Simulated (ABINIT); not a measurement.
# CdS (Hawleyite): G0W0 with ABINIT, start to end

Wanted: ground state, empty states, screening and self-energy for CdS (Hawleyite).

Main program and level: ABINIT 10.8.3; LDA and many-body steps on it, plane waves.

**The experiments to reproduce.**

- Gap 2.42 eV: optical gap from inflexion point of photoacoustic spectrum, as-grown film; photoacoustic spectroscopy; film (as-grown chemical bath deposited film, about 0.25 um thick, deposited at 80 C) (“Study of the band--gap shift in CdS films: Influence of thermal annealing in different atmospheres”, 1995, arxiv:cond-mat/9501125).

### 1. The starting structure

Symmetry: F-43m, No. 216, cubic system. Conventional cell: a = 5.833 Å, b = 5.833 Å, c = 5.833 Å, α = 90.00°, β = 90.00°, γ = 90.00°. Nearest to Cd lie 4 S at 2.53 Å. Nearest to S lie 4 Cd at 2.53 Å. Farther neighbours and most contacts between anions are not listed.

The cell and positions come from the Crystallography Open Database and are kept as given unless a step says otherwise.

### 2. Ground state

This step: ABINIT 10.8.3; DFT, LDA, plane waves, norm-conserving pseudopotentials.

The ground-state density comes first.

Input file run.abi:

```
acell 3*1.0 Angstrom
rprim 
  -0.000000000000 2.916500000000 2.916500000000
  2.916500000000 -0.000000000000 2.916500000000
  2.916500000000 2.916500000000 -0.000000000000
ntypat 2
znucl 48 16
natom 2
typat 1 2
xred 
  0.000000000000 0.000000000000 0.000000000000
  0.250000000000 0.250000000000 0.250000000000
pp_dirpath "pseudos"
pseudos "Cd.upf, S.upf"
ecut 47
ngkpt 6 6 6
nshiftk 1
shiftk 0 0 0
kptopt 1
chksymbreak 0
nband 18
occopt 1
tolvrs 1e-10
nstep 60
prtwf 0
indata_prefix "in"
outdata_prefix "out"
tmpdata_prefix "tmp"
```

Run with:

```console
$ OMP_NUM_THREADS=1 mpirun -n 4 abinit run.abi > log
```

Numbers of over 12 decimals in the logs are rounded to 6 here.

The log of the run:

```text
.Version 10.8.3 of ABINIT. v10.8.2 released Aug 2026.

 Symmetries : space group F-4 3 m (#216); Bravais cF (face-center cubic)
================================================================================
 Values of the parameters that define the memory need of the present run
     intxc =       0    ionmov =       0      iscf =       7    lmnmax =       6
     lnmax =       6     mgfft =      50  mpssoang =       3    mqgrid =    3001
     natom =       2  nloc_mem =       1    nspden =       1   nspinor =       1
    nsppol =       1      nsym =      24    n1xccc =    2501    ntypat =       2
    occopt =       1   xclevel =       1
-    mband =          18        mffmem =           1         mkmem =           4
       mpw =        5188          nfft =      125000          nkpt =          16
================================================================================
  Rough estimation (10% accuracy) of disk space for files :
================================================================================

--------------------------------------------------------------------------------
------------- Echo of variables that govern the present computation ------------
--------------------------------------------------------------------------------
 -outvars: echo values of preprocessed input variables --------
            acell      1.8897261259E+00  1.8897261259E+00  1.8897261259E+00 Bohr

      chksymbreak           0
             ecut      4.70000000E+01 Hartree
-          fftalg         312

              ixc       -1012
              kpt      0.00000000E+00  0.00000000E+00  0.00000000E+00
                       1.66666667E-01  0.00000000E+00  0.00000000E+00
                       3.33333333E-01  0.00000000E+00  0.00000000E+00
                       5.00000000E-01  0.00000000E+00  0.00000000E+00
                       1.66666667E-01  1.66666667E-01  0.00000000E+00
                       3.33333333E-01  1.66666667E-01  0.00000000E+00
                       5.00000000E-01  1.66666667E-01  0.00000000E+00
                      -3.33333333E-01  1.66666667E-01  0.00000000E+00
                      -1.66666667E-01  1.66666667E-01  0.00000000E+00
   [... 5 further rows ...]
                      -3.33333333E-01  3.33333333E-01  1.66666667E-01
                      -3.33333333E-01  5.00000000E-01  1.66666667E-01
         kptrlatt        6    0    0      0    6    0      0    0    6
          kptrlen      4.67656631E+01
P           mkmem           4
            natom           2
            nband          18
            ngfft          50      50      50
             nkpt          16
            nstep          60
             nsym          24
           ntypat           2
              occ      2.000000  2.000000  2.000000  2.000000  2.000000  2.000000
                       2.000000  2.000000  2.000000  2.000000  2.000000  2.000000
                       2.000000  0.000000  0.000000  0.000000  0.000000  0.000000
            prtwf           0
            rprim     -0.0000000000E+00  2.9165000000E+00  2.9165000000E+00
[...]
spgroup         216

           tolvrs      1.00000000E-10

             xred      0.0000000000E+00  0.0000000000E+00  0.0000000000E+00
[...]
znucl       48.00000   16.00000

================================================================================

 chkinp: Checking input parameters for consistency.

================================================================================
== DATASET  1 ==================================================================
-   mpi_nproc: 4, omp_nthreads: 1 (-1 if OMP is not activated)

--- !DatasetInfo
iteration_state: {dtset: 1, }
dimensions: {natom: 2, nkpt: 16, mband: 18, nsppol: 1, nspinor: 1, nspden: 1, mpw: 5188, }
cutoff_energies: {ecut:  47.0, pawecutdg:  -1.0, }
electrons: {nelect:   2.60000000E+01, charge:   0.00000000E+00, occopt:   1.00000000E+00, tsmear:   1.00000000E-02, }

 Real(R)+Recip(G) space primitive vectors, cartesian coordinates (Bohr,Bohr^-1):
 R(1)=  0.0000000  5.5113862  5.5113862  G(1)= -0.0907213  0.0907213  0.0907213
 R(2)=  5.5113862  0.0000000  5.5113862  G(2)=  0.0907213 -0.0907213  0.0907213
 R(3)=  5.5113862  5.5113862  0.0000000  G(3)=  0.0907213  0.0907213 -0.0907213
 Unit cell volume ucvol=  3.3482088E+02 bohr^3
 Angles (23,13,12)=  6.00000000E+01  6.00000000E+01  6.00000000E+01 degrees

 getcut: wavevector=  0.0000  0.0000  0.0000  ngfft=  50  50  50
         ecut(hartree)=     47.000   => boxcut(ratio)=   2.07948

--- Pseudopotential description ------------------------------------------------
- Cd Generated using ONCVPSP code by D. R. Hamann
- 48.00000  20.00000  180309                  znucl, zion, pspdat
12 -1012 2 -1 1336                            pspcod,pspxc,lmax,lloc,mmax
     nproj     2     2     2
  pspatm : epsatm=   23.37058476
         --- l  ekb(1:nproj) -->
[...]
pspatm: atomic psp has been read  and splines computed

- S Generated using ONCVPSP code by D. R. Hamann
- 16.00000   6.00000  180309                  znucl, zion, pspdat
12 -1012 2 -1 1132                            pspcod,pspxc,lmax,lloc,mmax
     nproj     2     2     2
  pspatm : epsatm=    8.64647033
         --- l  ekb(1:nproj) -->
[...]
2   -2.858321   -0.603195
 pspatm: atomic psp has been read  and splines computed

   8.32443432E+02                                ecore*ucvol(ha*bohr**3)
--------------------------------------------------------------------------------

_setup2: Arith. and geom. avg. npw (full set) are    5151.458    5151.430

================================================================================

--- !BeginCycle
iteration_state: {dtset: 1, }
solver: {iscf: 7, nstep: 60, nline: 4, wfoptalg: 0, }
tolerances: {tolvrs: 1.00E-10, }

     iter   Etot(hartree)      deltaE(h)  residm     vres2
 ETOT  1  -182.23631040478    -1.822E+02 4.495E+00 1.387E+04
 ETOT  2  -183.81882579950    -1.583E+00 4.130E-01 2.418E+04
 ETOT  3  -186.03072573977    -2.212E+00 2.525E-01 3.518E+03
 ETOT  4  -186.25210689364    -2.214E-01 1.717E-02 1.415E+03
 ETOT  5  -186.34694050410    -9.483E-02 2.830E-03 4.134E+02
 ETOT  6  -186.37633806447    -2.940E-02 2.121E-03 1.226E+02
 ETOT  7  -186.38810242471    -1.176E-02 2.577E-04 4.871E+00
 ETOT  8  -186.38861884413    -5.164E-04 1.258E-04 8.693E-02
 ETOT  9  -186.38862779880    -8.955E-06 3.866E-05 1.396E-02
 ETOT 10  -186.38862933174    -1.533E-06 3.349E-05 2.937E-05
 ETOT 11  -186.38862933763    -5.892E-09 1.820E-05 2.086E-06
 ETOT 12  -186.38862933789    -2.525E-10 1.756E-05 8.449E-09
 ETOT 13  -186.38862933790    -1.333E-11 1.042E-05 4.203E-10
 ETOT 14  -186.38862933789     8.754E-12 9.614E-06 7.003E-11

 At SCF step   14       vres2   =  7.00E-11 < tolvrs=  1.00E-10 =>converged.

 Cartesian components of stress tensor (hartree/bohr^3)
  sigma(1 1)=  9.38767989E-05  sigma(3 2)=  0.00000000E+00
  sigma(2 2)=  9.38767989E-05  sigma(3 1)=  0.00000000E+00
  sigma(3 3)=  9.38767989E-05  sigma(2 1)=  0.00000000E+00

--- !ResultsGS
iteration_state: {dtset: 1, }
comment   : Summary of ground state results
lattice_vectors:
- [ -0.0000000,   5.5113862,   5.5113862, ]
- [  5.5113862,  -0.0000000,   5.5113862, ]
- [  5.5113862,   5.5113862,  -0.0000000, ]
lattice_lengths: [   7.79428,    7.79428,    7.79428, ]
lattice_angles: [ 60.000,  60.000,  60.000, ] # degrees, (23, 13, 12)
lattice_volume:   3.3482088E+02
convergence: {deltae:  8.754E-12, res2:  7.003E-11, residm:  9.614E-06, diffor: null, }
etotal    :  -1.86388629E+02
entropy   :   0.00000000E+00
fermie    :   1.50789187E-01
cartesian_stress_tensor: # hartree/bohr^3
- [  9.38767989E-05,   0.00000000E+00,   0.00000000E+00, ]
- [  0.00000000E+00,   9.38767989E-05,   0.00000000E+00, ]
- [  0.00000000E+00,   0.00000000E+00,   9.38767989E-05, ]
pressure_GPa:  -2.7620E+00
xred      :
- [  0.0000E+00,   0.0000E+00,   0.0000E+00, Cd]
- [  2.5000E-01,   2.5000E-01,   2.5000E-01,  S]
cartesian_forces: # hartree/bohr
- [ -0.00000000E+00,  -0.00000000E+00,  -0.00000000E+00, ]
- [ -0.00000000E+00,  -0.00000000E+00,  -0.00000000E+00, ]
force_length_stats: {min:   0.00000000E+00, max:   0.00000000E+00, mean:   0.00000000E+00, }

 Integrated electronic density in atomic spheres:
 ------------------------------------------------
 Atom  Sphere_radius  Integrated_density
    1        2.00000         17.15828508
    2        2.00000          3.90365967
================================================================================

 ----iterations are completed or convergence reached----

 Mean square residual over all n,k,spin=   36.090E-09; max=  96.144E-07
 reduced coordinates (array xred) for    2 atoms
       0.000000000000      0.000000000000      0.000000000000
       0.250000000000      0.250000000000      0.250000000000
 rms dE/dt=  0.0000E+00; max dE/dt=  0.0000E+00; dE/dt below (all hartree)
    1       0.000000000000      0.000000000000      0.000000000000
    2       0.000000000000      0.000000000000      0.000000000000

 cartesian coordinates (angstrom) at end:
    1      0.000000     0.000000     0.000000
    2      1.458250     1.458250     1.458250

 cartesian forces (hartree/bohr) at end:
    1     -0.000000    -0.000000    -0.000000
    2     -0.000000    -0.000000    -0.000000
 frms,max,avg= 0.0000000E+00 0.0000000E+00   0.000E+00  0.000E+00  0.000E+00 h/b

 cartesian forces (eV/Angstrom) at end:
    1     -0.000000    -0.000000    -0.000000
    2     -0.000000    -0.000000    -0.000000
 frms,max,avg= 0.0000000E+00 0.0000000E+00   0.000E+00  0.000E+00  0.000E+00 e/A
 length scales=  1.889726125908  1.889726125908  1.889726125908 bohr
              =  1.000000000000  1.000000000000  1.000000000000 angstroms
 prteigrs : about to open file out_EIG
 Fermi (or HOMO) energy (hartree) =   0.15079   Average Vxc (hartree)=  -0.36085
 Eigenvalues (hartree) for nkpt=  16  k points:
 kpt#   1, nband= 18, wtk=  0.00463, kpt=  0.0000  0.0000  0.0000 (reduced coord)
  -3.56599   -2.13852   -2.13852   -2.13852   -0.30383   -0.13413   -0.13413   -0.13413
  -0.11628   -0.11628    0.15079    0.15079    0.15079    0.18240    0.38360    0.38360
   0.38360    0.55736
 prteigrs : prtvol=0 or 1, do not print more k-points.

--- !EnergyTerms
iteration_state     : {dtset: 1, }
comment             : Components of total free energy in Hartree
kinetic             :  6.52184178487066E+01
hartree             :  6.50162496552078E+01
xc                  : -2.72272990040161E+01
Ewald energy        : -9.94062291781547E+01
psp_core            :  2.48623508767928E+00
local_psp           : -1.97807043644246E+02
non_local_psp       :  5.33103989693190E+00
total_energy        : -1.86388629337891E+02
total_energy_eV     : -5.07189298477234E+03
band_energy         : -2.12962455072098E+01

 Cartesian components of stress tensor (hartree/bohr^3)
  sigma(1 1)=  9.38767989E-05  sigma(3 2)=  0.00000000E+00
  sigma(2 2)=  9.38767989E-05  sigma(3 1)=  0.00000000E+00
  sigma(3 3)=  9.38767989E-05  sigma(2 1)=  0.00000000E+00

-Cartesian components of stress tensor (GPa)         [Pressure= -2.7620E+00 GPa]
- sigma(1 1)=  2.76195078E+00  sigma(3 2)=  0.00000000E+00
- sigma(2 2)=  2.76195078E+00  sigma(3 1)=  0.00000000E+00
- sigma(3 3)=  2.76195078E+00  sigma(2 1)=  0.00000000E+00

== END DATASET(S) ==============================================================
================================================================================

 -outvars: echo values of variables after computation  --------
           etotal     -1.8638862934E+02
            nband          18
             nkpt          16
          spgroup         216
 [... the other variables as echoed above ...]

 Calculation completed.
```

It took 21 s on 4 MPI ranks of Arm Neoverse V1, shared host; peak memory 0.36 GiB; 86 s of CPU time.

Numbers from this step:

```yaml
total_energy: -5071.8930 eV
gap: 0.8602 eV
k_of_the_valence_top: 0, 0, 0
k_of_the_conduction_bottom: 0, 0, 0
least_direct_gap: 0.8602 eV
pressure: -2.762 GPa
```

The gap is direct, at Γ.

The cutoff was set for levels, not for stress, so the pressure can be off by some GPa.

(Continued in part 2 of 3.)

[Paths, hosts, dates, memory and timing lines, banners, echoed tables and standing remarks are left out of the program output.]

[Logs are printed without paths, hosts, clocks, repeated set-up lines and the standing remarks that a program may print on its own settings, such as how far it seeks lower states.]

[Runs of the session that timed out or met a known fault of the program may be left out.]

[Hosts, paths, dates, database ids (printed as entryN), source tags and the programs' standing remarks are cut or masked in the printed files.]

[G0W0 gaps are taken among the corrected bands and points alone; a level outside them can change the order at an edge.]

[Where the unnamed code stands beside ABINIT at settings called matched, ABINIT's density can come from a denser mesh and the files from another edition; pairs whose starting gaps differed by over 0.03 eV were left out, so agreement reads better than it is.]
